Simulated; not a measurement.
# How NaLiH2O2 (model structure) absorbs and reflects light, part 3 of 3

Aim: the dielectric function of NaLiH2O2 (model structure), and the optical constants that follow from it. The structure is a model built here, which may or may not match a known phase. It was built so: 1 of the 2 Na atoms of the cell replaced by Li in the Cmcm structure of NaHO.

DFT, PBE, plane-wave PAW, default files, scalar-relativistic, independent-particle optical response without local fields.

So far. Step 3 (Ground state and bands): There is a gap, 3.07 eV on the path, so no carriers' term is needed. The cell is left with a pressure of 0.0 GPa after its relaxation.

## Step 4: Spectrum

The spectrum is a sum over vertical transitions between filled and empty bands at the fixed density, so many empty bands are needed.

This step: DFT, PBE, plane-wave PAW, default files, scalar-relativistic, independent-particle optical response without local fields.

The input, input.yaml:

```yaml
crystal:
  lattice:
    - [1.6400940004, -5.556668318, 0.0]
    - [1.6400940004, 5.556668318, 0.0]
    - [0.0, 0.0, 3.2716244425]
  atoms:
    - { symbol: Na, position: [0.3366763323, 0.6633236677, 0.75] }
    - { symbol: O, position: [0.1370475124, 0.8629524876, 0.75] }
    - { symbol: O, position: [0.8563121014, 0.1436878986, 0.25] }
    - { symbol: Li, position: [0.6764414018, 0.3235585982, 0.25] }
    - { symbol: H, position: [0.9435884065, 0.0564115935, 0.25] }
    - { symbol: H, position: [0.0499342457, 0.9500657543, 0.75] }
kpoints:
  mp_grid: { grid: [7, 7, 7] }
scf:
  occupations: { method: fixed }
hamiltonian:
  xc: pbe
  pseudopotentials: { kind: paw }
output:
  optics:
    e_range: [0, 30]
    de: 0.05
    sigma: 0.2
    nscf_kmesh: { grid: [8, 8, 8] }
    bands: auto
```

On the command line:

```console
$ dft run input.yaml --threads 2 --pin off --max-ram 5120MiB --backend cpu --events-out ev --progress --plain --runs-dir out
```

Numbers of over 12 decimals in the logs are rounded to 6 here.

What it wrote:

```text
[...]
Crystal: 6 atoms, lattice volume = 59.632 Å³
Basis set: ecut = 420 eV, 1177 PW (Γ)
Bands: 19, of which v1, the nominal top of the filled ones, is band 13 counted from 1 (12 counted from 0)
Symmetry: 4 space group operations
[...]
k-points: 64 of 343 (time reversal used)
[...]
SCF iter   1: F=—  HF=-2860.903052 eV  |F-HF|=—  |Δ(HF+E_count)|=         —  Δρ=2.10e-3  dr2=3.20e-3  ethr=1.77e-3  ⟨swp⟩=4.0  Hψ=4889  notcnv=0  defer=221
[...]
SCF iter  10: F=-2860.901040 eV  HF=-2860.901040 eV  |F-HF|=4.55e-13  |Δ(HF+E_count)|=  7.73e-12  Δρ=3.72e-8  dr2=4.46e-13  ethr=1.00e-12  ⟨swp⟩=8.7  Hψ=5003  notcnv=0
SCF 1 converged in 10 iterations: F = -2860.901040 eV  dr2 = 4.46e-13
[...]
output.optics: what the bands over the 63 summed would add to eps1, eps2 and the energy-loss function is held between a lower and an upper bound (5 Lanczos steps). eps1, eps2 and their loss function (loss_summed_bands) are given on every row as the summed bands alone make them. Along an axis, on a row where the two bounds hold the loss function to about 1 % of the greater of itself and 0.5 % of |1/eps|, its cell (loss_completed) is given, with the completed eps1 and eps2 that it is formed of (a cell that is left empty reads nan in the table and null in the record). The two bounds hold it so along every axis on all 601 rows up to 30.000 eV. [rest of the remark cut]
SCF converged after 10 iterations
Free energy (F): -2860.901040 eV
[...]
Internal energy: -2860.901040 eV  (E = F + TS)
E sigma→0 (E₀):  -2860.901040 eV
Fermi energy:    1.302375 eV
[...]
--- Band table (eV; the first three rows and the last of 64) ---
  k-point 0: bands = [... 9 lower, 0.7683, 0.9084, 1.1039, 1.2469, 4.3739, 9.8539, 10.6685, 12.7166, ... 2 higher]
  k-point 1: bands = [... 9 lower, 0.4649, 0.8192, 0.9208, 1.1312, 4.8629, 10.1407, 10.6650, 12.3626, ... 2 higher]
  k-point 2: bands = [... 9 lower, -0.1555, 0.0955, 0.9355, 1.2083, 5.8934, 10.0416, 10.5707, 11.3468, ... 2 higher]
  k-point 63: bands = [... 9 lower, -0.3333, -0.1690, 0.9311, 1.2872, 6.7927, 7.7847, 10.6972, 11.8626, ... 2 higher]
```

It took 30 s on 2 threads of Intel Xeon 6975P-C (Granite Rapids), shared host; peak memory 1.2 GiB.

Numbers from this step:

| Item | Value |
| --- | --- |
| electronic dielectric constant ε∞, mean over x, y and z (by symmetry where fewer were run) | 2.514 |
| absorption onset, first axis (α over 10⁴ cm⁻¹, or the direct gap if that lies higher) | 3.173 eV |
| main peak of Im epsilon, first axis | 11.56 eV |
| centre of weight of the strongest loss peak in the window | 18.35 eV |
| photocurrent from vertical transitions in a film 500 nm thick on a perfect mirror (two passes), AM1.5G, no front reflection, all carriers collected | 0.9963 mA/cm² |
| least direct gap on the mesh | 3.127 eV |
| bands summed | 63 |
| spectra valid up to | 46.14 eV |
| program's estimate of the k-sum error in Im epsilon | 0.18 % |
| electrons in the f-sum | 15.74 |

The Im ε has structure finer than the step of the table below, so its rows give means over 1 eV, whole bins alone (the curve runs from 0 to 30 eV). Peaks (eV: height): E ∥ x 4.5: 1.25, 9.3: 1.67, 11.6: 3.00, 15.0: 1.75; E ∥ y 9.3: 3.43, 11.7: 2.67, 14.5: 1.71, 18.9: 1.17; E ∥ z 4.3: 1.41, 10.2: 2.19, 10.9: 2.09, 12.0: 1.82, 13.7: 1.79, 15.0: 2.22.

The Im ε by photon energy; means over each step:

| photon energy (eV) | E ∥ x | E ∥ y | E ∥ z |
| --- | --- | --- | --- |
| 2 | 0 | 0 | 0 |
| 3 | 0.132 | 0.00126 | 0.256 |
| 4 | 1.01 | 0.0992 | 1.22 |
| 5 | 1.05 | 0.376 | 1.16 |
| 6 | 0.652 | 0.636 | 0.788 |
| 7 | 0.531 | 1.13 | 0.374 |
| 8 | 0.872 | 2.12 | 0.884 |
| 9 | 1.16 | 3.20 | 1.28 |
| 10 | 0.963 | 2.67 | 1.92 |
| 11 | 1.78 | 2.30 | 1.53 |
| 12 | 2.15 | 2.16 | 1.58 |
| 13 | 1.82 | 1.41 | 1.41 |
| 14 | 1.61 | 1.38 | 1.54 |
| 15 | 1.43 | 1.55 | 1.87 |
| 16 | 0.918 | 1.36 | 1.15 |
| 17 | 0.751 | 0.935 | 0.818 |
| 18 | 0.692 | 0.701 | 0.650 |
| 19 | 0.651 | 0.950 | 0.521 |
| 20 | 0.629 | 0.663 | 0.513 |
| 21 | 0.468 | 0.550 | 0.472 |
| 22 | 0.486 | 0.518 | 0.396 |
| 23 | 0.401 | 0.375 | 0.434 |
| 24 | 0.337 | 0.338 | 0.341 |
| 25 | 0.328 | 0.336 | 0.379 |
| 26 | 0.377 | 0.345 | 0.380 |
| 27 | 0.377 | 0.306 | 0.335 |
| 28 | 0.384 | 0.334 | 0.336 |
| 29 | 0.312 | 0.322 | 0.348 |

Re ε against photon energy:

| photon energy (eV) | E ∥ x | E ∥ y | E ∥ z |
| --- | --- | --- | --- |
| 0 | 2.43 | 2.60 | 2.52 |
| 1 | 2.45 | 2.62 | 2.55 |
| 2 | 2.56 | 2.67 | 2.68 |
| 3 | 2.94 | 2.79 | 3.25 |
| 4 | 2.85 | 3.07 | 2.92 |
| 5 | 2.08 | 3.24 | 2.08 |
| 6 | 1.98 | 3.38 | 1.71 |
| 7 | 2.36 | 3.83 | 2.25 |
| 8 | 2.24 | 3.81 | 2.67 |
| 9 | 2.81 | 2.72 | 2.76 |
| 10 | 2.08 | 1.77 | 2.20 |
| 11 | 2.29 | 1.16 | 1.26 |
| 12 | 1.58 | 0.458 | 1.63 |
| 13 | 1.16 | 0.319 | 1.18 |
| 14 | 0.648 | 1.05 | 1.02 |
| 15 | 0.641 | 0.718 | 0.841 |
| 16 | 0.464 | 0.325 | 0.323 |
| 17 | 0.581 | 0.148 | 0.469 |
| 18 | 0.779 | 0.654 | 0.575 |
| 19 | 0.675 | 0.341 | 0.597 |
| 20 | 0.679 | 0.412 | 0.737 |
| 21 | 0.758 | 0.536 | 0.602 |
| 22 | 0.684 | 0.446 | 0.838 |
| 23 | 0.733 | 0.571 | 0.766 |
| 24 | 0.792 | 0.645 | 0.819 |
| 25 | 0.856 | 0.723 | 0.854 |
| 26 | 0.885 | 0.712 | 0.852 |
| 27 | 0.851 | 0.776 | 0.825 |
| 28 | 0.833 | 0.744 | 0.868 |
| 29 | 0.817 | 0.762 | 0.842 |
| 30 | 0.886 | 0.784 | 0.809 |

The loss function −Im 1/ε at q → 0 has structure finer than the step of the table below, so its rows give means over 1 eV, whole bins alone (the curve runs from 0 to 30 eV). Peaks (eV: height): E ∥ x 9.6: 0.264, 14.5: 0.606, 15.5: 0.971, 20.4: 0.866, 21.9: 0.695; E ∥ y 13.1: 0.775, 17.3: 1.28, 20.2: 1.16, 22.1: 1.13; E ∥ z 6.0: 0.236, 11.2: 0.526, 17.4: 1.12, 18.4: 0.956, 20.9: 0.817, 23.2: 0.595.

Loss function −Im 1/ε at q → 0 against energy loss; means over each step:

| energy loss (eV) | E ∥ x | E ∥ y | E ∥ z |
| --- | --- | --- | --- |
| 2 | 0 | 0 | 0 |
| 3 | 0.0123 | 1.5e-4 | 0.0214 |
| 4 | 0.112 | 0.0102 | 0.127 |
| 5 | 0.187 | 0.0352 | 0.199 |
| 6 | 0.149 | 0.0533 | 0.195 |
| 7 | 0.0911 | 0.0728 | 0.0718 |
| 8 | 0.144 | 0.114 | 0.117 |
| 9 | 0.154 | 0.187 | 0.148 |
| 10 | 0.178 | 0.284 | 0.247 |
| 11 | 0.179 | 0.349 | 0.355 |
| 12 | 0.320 | 0.421 | 0.305 |
| 13 | 0.405 | 0.623 | 0.377 |
| 14 | 0.514 | 0.469 | 0.412 |
| 15 | 0.614 | 0.546 | 0.449 |
| 16 | 0.844 | 0.678 | 0.818 |
| 17 | 0.831 | 1.02 | 0.973 |
| 18 | 0.680 | 0.783 | 0.904 |
| 19 | 0.700 | 0.820 | 0.798 |
| 20 | 0.764 | 1.08 | 0.634 |
| 21 | 0.618 | 0.940 | 0.713 |
| 22 | 0.654 | 0.976 | 0.485 |
| 23 | 0.572 | 0.806 | 0.564 |
| 24 | 0.454 | 0.629 | 0.440 |
| 25 | 0.392 | 0.531 | 0.441 |
| 26 | 0.406 | 0.541 | 0.451 |
| 27 | 0.431 | 0.447 | 0.425 |
| 28 | 0.460 | 0.494 | 0.397 |
| 29 | 0.415 | 0.475 | 0.437 |

Values under 1 per cm are given as 1. The absorption coefficient by photon energy:

| photon energy (eV) | E ∥ x (1/cm) | E ∥ y (1/cm) | E ∥ z (1/cm) |
| --- | --- | --- | --- |
| 0.00 | 1 | 1 | 1 |
| 1.00 | 1 | 1 | 1 |
| 2.00 | 1 | 1 | 1 |
| 3.00 | 892 | 5.42 | 6598 |
| 4.00 | 1.2e5 | 9804 | 1.4e5 |
| 5.00 | 1.8e5 | 53134 | 2.0e5 |
| 6.00 | 1.4e5 | 1.0e5 | 1.9e5 |
| 7.00 | 1.0e5 | 1.9e5 | 75774 |
| 8.00 | 2.4e5 | 4.1e5 | 2.3e5 |
| 9.00 | 2.9e5 | 8.0e5 | 3.3e5 |
| 10.00 | 2.9e5 | 8.6e5 | 6.5e5 |
| 11.00 | 6.3e5 | 1.0e6 | 8.5e5 |
| 12.00 | 7.8e5 | 1.1e6 | 7.8e5 |
| 13.00 | 9.3e5 | 9.0e5 | 7.2e5 |
| 14.00 | 1.1e6 | 8.1e5 | 8.6e5 |
| 15.00 | 1.2e6 | 1.1e6 | 1.3e6 |
| 16.00 | 9.1e5 | 1.2e6 | 1.1e6 |
| 17.00 | 7.5e5 | 1.1e6 | 8.8e5 |
| 18.00 | 7.1e5 | 7.4e5 | 7.5e5 |
| 19.00 | 6.8e5 | 1.2e6 | 6.1e5 |
| 20.00 | 7.4e5 | 8.7e5 | 5.8e5 |
| 21.00 | 5.1e5 | 7.2e5 | 6.0e5 |
| 22.00 | 6.2e5 | 8.1e5 | 4.6e5 |
| 23.00 | 5.4e5 | 5.4e5 | 5.8e5 |
| 24.00 | 4.7e5 | 4.9e5 | 4.6e5 |
| 25.00 | 4.3e5 | 4.8e5 | 5.2e5 |
| 26.00 | 5.2e5 | 5.3e5 | 5.5e5 |
| 27.00 | 5.2e5 | 4.1e5 | 4.8e5 |
| 28.00 | 5.9e5 | 5.3e5 | 5.0e5 |
| 29.00 | 5.0e5 | 5.4e5 | 5.5e5 |
| 30.00 | 5.5e5 | 5.3e5 | 4.3e5 |

The reflectivity at normal incidence has structure finer than the step of the table below, so its rows give means over 0.5 eV, whole bins alone (the curve runs from 0 to 30 eV). Peaks (eV: height): E ∥ x 3.45: 8.70, 9.20: 9.23, 11.60: 16.1, 13.85: 11.8, 15.25: 15.6; E ∥ y 9.35: 18.0, 10.25: 15.6, 11.10: 15.8, 11.80: 17.6, 12.75: 16.5, 16.05: 13.6, 17.00: 13.8; E ∥ z 3.35: 9.45, 10.20: 11.5, 11.00: 11.5, 12.20: 9.52, 13.70: 9.80, 15.30: 17.2, 16.10: 12.8.

The reflectivity at normal incidence by photon energy; means over each step:

| photon energy (eV) | E ∥ x (%) | E ∥ y (%) | E ∥ z (%) |
| --- | --- | --- | --- |
| 0.5 | 4.79 | 5.50 | 5.19 |
| 1.0 | 4.88 | 5.56 | 5.30 |
| 1.5 | 5.05 | 5.66 | 5.51 |
| 2.0 | 5.34 | 5.81 | 5.86 |
| 2.5 | 5.83 | 6.02 | 6.52 |
| 3.0 | 7.05 | 6.33 | 8.24 |
| 3.5 | 8.55 | 6.81 | 9.29 |
| 4.0 | 8.09 | 7.46 | 8.88 |
| 4.5 | 7.45 | 7.96 | 7.84 |
| 5.0 | 5.73 | 8.33 | 6.19 |
| 5.5 | 4.52 | 8.71 | 5.31 |
| 6.0 | 3.93 | 9.20 | 3.96 |
| 6.5 | 3.88 | 9.90 | 3.06 |
| 7.0 | 4.90 | 11.4 | 4.28 |
| 7.5 | 6.20 | 12.4 | 6.03 |
| 8.0 | 5.66 | 13.8 | 7.05 |
| 8.5 | 5.54 | 15.6 | 6.88 |
| 9.0 | 7.91 | 16.9 | 8.27 |
| 9.5 | 7.16 | 16.5 | 9.33 |
| 10.0 | 5.06 | 14.4 | 10.9 |
| 10.5 | 8.05 | 14.3 | 8.77 |
| 11.0 | 9.65 | 14.5 | 10.1 |
| 11.5 | 13.6 | 13.4 | 4.99 |
| 12.0 | 10.0 | 15.1 | 9.12 |
| 12.5 | 11.2 | 14.5 | 8.09 |
| 13.0 | 10.2 | 11.9 | 6.72 |
| 13.5 | 10.4 | 6.45 | 8.22 |
| 14.0 | 11.1 | 7.12 | 8.09 |
| 14.5 | 8.76 | 9.97 | 7.98 |
| 15.0 | 12.1 | 10.5 | 14.0 |
| 15.5 | 11.2 | 10.7 | 14.8 |
| 16.0 | 7.98 | 12.8 | 11.8 |
| 16.5 | 6.24 | 11.8 | 9.81 |
| 17.0 | 5.59 | 13.1 | 7.83 |
| 17.5 | 3.84 | 7.05 | 6.51 |
| 18.0 | 3.77 | 4.43 | 5.08 |
| 18.5 | 3.96 | 4.72 | 4.62 |
| 19.0 | 3.56 | 9.42 | 3.54 |
| 19.5 | 3.39 | 7.89 | 2.54 |
| 20.0 | 3.92 | 7.32 | 2.38 |
| 20.5 | 3.32 | 5.34 | 2.86 |
| 21.0 | 1.94 | 4.59 | 3.13 |
| 21.5 | 2.39 | 4.14 | 1.59 |
| 22.0 | 2.56 | 5.35 | 1.28 |
| 22.5 | 1.94 | 3.98 | 1.70 |
| 23.0 | 1.83 | 3.04 | 1.88 |
| 23.5 | 1.44 | 2.39 | 1.50 |
| 24.0 | 1.17 | 2.10 | 1.08 |
| 24.5 | 1.01 | 1.65 | 1.02 |
| 25.0 | 0.862 | 1.50 | 1.18 |
| 25.5 | 0.876 | 1.53 | 1.14 |
| 26.0 | 1.03 | 1.60 | 1.21 |
| 26.5 | 1.19 | 1.48 | 1.24 |
| 27.0 | 1.06 | 0.993 | 0.996 |
| 27.5 | 1.15 | 1.35 | 0.920 |
| 28.0 | 1.23 | 1.35 | 0.886 |
| 28.5 | 1.26 | 1.18 | 1.05 |
| 29.0 | 0.962 | 1.27 | 1.05 |
| 29.5 | 0.741 | 1.21 | 1.17 |

From ε follow the optical constants at some laser and lamp lines:

| wavelength (nm) | n x | k x | R (%) x | 1/α x | n y | k y | R (%) y | 1/α y |
| --- | --- | --- | --- | --- | --- | --- | --- | --- |
| 1550 | 1.56 | 0.000 | 4.8 | over 1 mm | 1.62 | 0.000 | 5.5 | over 1 mm |
| 1064 | 1.57 | 0.000 | 4.9 | over 1 mm | 1.62 | 0.000 | 5.6 | over 1 mm |
| 532 | 1.62 | 0.000 | 5.6 | over 1 mm | 1.64 | 0.000 | 5.9 | over 1 mm |
| 365 | 1.82 | 0.135 | 8.7 | 215 nm | 1.70 | 0.001 | 6.7 | 21 µm |
| 308 | 1.71 | 0.301 | 8.0 | 82 nm | 1.75 | 0.026 | 7.5 | 936 nm |
| 248 | 1.48 | 0.353 | 5.7 | 56 nm | 1.80 | 0.105 | 8.3 | 188 nm |
| 193 | 1.44 | 0.179 | 3.8 | 86 nm | 1.88 | 0.199 | 9.7 | 77 nm |

Rows near the edge hang on the gap, which this functional as a rule makes too small, and phonon-assisted absorption is left out.

Through 1 µm of it, D65 light comes out colourless (x = 0.315, y = 0.333; 89 % transmitted).

The f-sum over the summed bands holds 15.7 of the cell's 26 electrons outside the frozen cores, 14 of which lie in bands more than 12 eV below the Fermi level, whose transitions come at higher energies. Up to 30 eV the strength has a mean oscillator energy of 12.3 eV, close to the main peak.

## Step 5: Static response with local fields

A static field by perturbation theory: the induced potential is included, and the Born charges come with it.

This step: DFT, PBE, plane-wave PAW, default files, scalar-relativistic, static field response by perturbation theory with local fields.

input.yaml: that of step 4 with these lines changed.

```diff
@@ -19,8 +19,2 @@
   pseudopotentials: { kind: paw }
-output:
-  optics:
-    e_range: [0, 30]
-    de: 0.05
-    sigma: 0.2
-    nscf_kmesh: { grid: [8, 8, 8] }
-    bands: auto
+dielectric: {}
```

What it wrote:

```text
[...]
Crystal: 6 atoms, lattice volume = 59.632 Å³
Basis set: ecut = 420 eV, 1177 PW (Γ), exchange–correlation on 80×80×48 points (8 copies of the dense FFT grid, shifted against one another)
Bands: 19, of which v1, the nominal top of the filled ones, is band 13 counted from 1 (12 counted from 0)
Symmetry: 4 space group operations
k-points: 172 of 343 (irreducible under 1 space group operation, time reversal used)
[...]
SCF iter   1: F=—  HF=-2860.903160 eV  |F-HF|=—  |Δ(HF+E_count)|=         —  Δρ=2.10e-3  dr2=3.20e-3  ethr=1.77e-3  ⟨swp⟩=4.0  Hψ=13136  notcnv=0  defer=584
[...]
SCF iter   9: F=-2860.901151 eV  HF=-2860.901151 eV  |F-HF|=3.37e-11  |Δ(HF+E_count)|=  3.91e-10  Δρ=4.90e-7  dr2=6.50e-11  ethr=1.00e-12  ⟨swp⟩=7.6  Hψ=15109  notcnv=0
SCF 1 converged in 9 iterations: F = -2860.901151 eV  dr2 = 6.50e-11
[...]
DFPT response loops at Γ: preconditioner auto → Resta (q_TF=auto, 2.376 Å⁻¹)  ε∞=4.4 (no band partly filled); β = 1.00, the filter's whole step (`scf.mixing.beta` (0.50) is not read by the response loops at its default; to damp them type it under 1.00, their step now; it binds the ground state too); Broyden in place of MSR1
── the response to a field inside a basis, on 8×8×8 k-points: an SCF that follows is theirs, and a resumed run solves both again ──
Bands: 14, of which v1, the nominal top of the filled ones, is band 13 counted from 1 (12 counted from 0)
k-points: 80 of 512 (time reversal used)
[...]
Eigensolver: Dense (80 Hₖ)
SCF iter   1: F=—  HF=-2860.904253 eV  |F-HF|=—  |Δ(HF+E_count)|=         —  Δρ=4.69e-4  dr2=2.28e-5  ethr=1.00e-1
[...]
SCF iter   4: F=-2860.904265 eV  HF=-2860.904265 eV  |F-HF|=1.91e-8  |Δ(HF+E_count)|=   3.35e-7  Δρ=1.32e-5  dr2=6.51e-8  ethr=9.30e-9
SCF 1 converged in 4 iterations: F = -2860.904265 eV  dr2 = 6.51e-8
[...]
SCF converged after 9 iterations
Free energy (F): -2860.901151 eV
[...]
Internal energy: -2860.901151 eV  (E = F + TS)
E sigma→0 (E₀):  -2860.901151 eV
Fermi energy:    1.302550 eV
[...]
--- Band table (eV; the first three rows and the last of 172) ---
  k-point 0: bands = [... 9 lower, 0.7684, 0.9085, 1.1041, 1.2470, 4.3741, 9.8539, 10.6685, 12.7168, ... 2 higher]
  k-point 1: bands = [... 9 lower, 0.4650, 0.8193, 0.9208, 1.1313, 4.8631, 10.1408, 10.6650, 12.3626, ... 2 higher]
  k-point 2: bands = [... 9 lower, -0.1554, 0.0956, 0.9356, 1.2085, 5.8936, 10.0419, 10.5706, 11.3468, ... 2 higher]
  k-point 171: bands = [... 9 lower, -0.0931, 0.2514, 0.6677, 0.9351, 6.2444, 9.5687, 10.6977, 11.6609, ... 2 higher]
--- Dielectric response (ions clamped): 3 representative field directions + reference, inside a basis on a mesh of 512 k-points (Σ response iterations 18) ---
  ε∞ (high-frequency dielectric tensor):
        2.372792    -0.000000    -0.000000
       -0.000000     2.389212     0.000000
       -0.000000     0.000000     2.481772
  Born effective charges Z* (e; rows j = field, columns β = displacement):
    site 0:
         0.97869    0.00000    0.00000
         0.00000    1.02089    0.00000
        -0.00000    0.00000    0.95695
    site 1:
        -1.39282   -0.00000   -0.00000
        -0.00000   -1.07735   -0.00000
         0.00000   -0.00000   -1.49992
    site 2:
        -1.23807    0.00000    0.00000
         0.00000   -1.23088   -0.00000
         0.00000   -0.00000   -1.34985
    site 3:
         1.09665   -0.00000   -0.00000
        -0.00000    1.10858    0.00000
        -0.00000    0.00000    1.08547
    site 4:
         0.28015   -0.00000   -0.00000
        -0.00000    0.13644    0.00000
        -0.00000    0.00000    0.41346
    site 5:
         0.27539   -0.00000   -0.00000
        -0.00000    0.04232    0.00000
        -0.00000    0.00000    0.39389
  Z* charge neutrality: 2.653e-3 e pre-enforcement
  solved inside a basis spanned on kpoints, on 8×8×8 k-points, its susceptibility summed on 12×12×10: ε∞ is read to err by 5.3e-3, Z* by 1.1e-2 e (field_mesh: kpoints solves on kpoints); Z* is corrected for what the basis lacks
```

It took 35 s on 2 threads; peak memory 1 GiB.

Read-outs, printed or worked out from the files:

```
electronic dielectric constant ε∞, mean over x, y and z (by symmetry where fewer were run) : 2.415
```

ε∞ with local fields:

```
2.37 0.00 0.00
0.00 2.39 0.00
0.00 0.00 2.48
```

Diagonal elements. Born, by row:

| atom | Z*xx (e) | Z*yy (e) | Z*zz (e) |
| --- | --- | --- | --- |
| Na1 | 0.979 | 1.021 | 0.957 |
| O2 | -1.393 | -1.077 | -1.5 |
| O3 | -1.238 | -1.231 | -1.35 |
| Li4 | 1.097 | 1.109 | 1.085 |
| H5 | 0.28 | 0.136 | 0.413 |
| H6 | 0.275 | 0.042 | 0.394 |

The principal values of the ε∞ with local fields are 2.37, 2.39 and 2.48.

## Step 6: Outcome

```
gap on the path                                                                                                                                     : 3.07 eV
least direct gap on the path                                                                                                                        : 3.13 eV
electronic dielectric constant ε∞, mean over x, y and z (by symmetry where fewer were run) (independent particles)                                  : 2.51
absorption onset, first axis (α over 10⁴ cm⁻¹, or the direct gap if that lies higher)                                                               : 3.17 eV
main peak of Im epsilon, first axis                                                                                                                 : 11.6 eV
centre of weight of the strongest loss peak in the window, first axis                                                                               : 18.4 eV
photocurrent from vertical transitions in a film 500 nm thick on a perfect mirror (two passes), AM1.5G, no front reflection, all carriers collected : 0.996 mA/cm²
electronic dielectric constant ε∞, mean over x, y and z (by symmetry where fewer were run) (static response with local fields)                      : 2.41
```

What this shows: At this level (PBE, independent particles) NaLiH2O2 has a mean ε∞ = 2.51 (2.41 with local fields) and n = 1.56 at 1550 nm (E ∥ x); absorption sets in near 3.2 eV, and Im ε peaks at 11.6 eV (E ∥ x). The cell grew by 18.5 % in volume. The gap is indirect (3.07 eV), so absorption without phonons can begin only at the direct gap of 3.13 eV. The absorption coefficient passes 10⁴ cm⁻¹ at 3.17 eV, inside the visible range. The strongest loss structure up to 30 eV has its centre of weight at 18.4 eV; a free-electron gas of the 15.7 electrons in the f-sum would put its plasmon at 19.1 eV. Distinct maxima of Im ε, read by a parabola through the highest points, lie at 10.92 eV (1.9), 11.56 eV (3.0), 12.36 eV (2.1) and 13.76 eV (1.8) for E ∥ x. The f-sum over the summed bands holds 15.7 of the cell's 26 electrons outside the frozen cores, 14 of which lie in bands more than 12 eV below the Fermi level, whose transitions come at higher energies. Up to 30 eV the strength has a mean oscillator energy of 12.3 eV, close to the main peak. Through 1 µm of it, D65 light comes out colourless (x = 0.315, y = 0.333; 89 % transmitted). In the base spectrum excitons and phonon-assisted transitions are missing, and so are local fields; PBE gaps are as a rule too small, which pulls the onset down and ε∞ up. In the base run ε includes the program's bounded estimate of what the bands above those summed add. The cell grew by 18 % in the relaxation, which can come from the guessed start or, where layers or molecules are weakly bound, from the missing dispersion term; a larger cell lowers ε.

[Logs are printed without paths, hosts, clocks, repeated set-up lines and the standing remarks that a program may print on its own settings, such as how far it seeks lower states.]

[Hosts, paths, dates, database ids (printed as entryN), source tags and the programs' standing remarks are cut or masked in the printed files.]
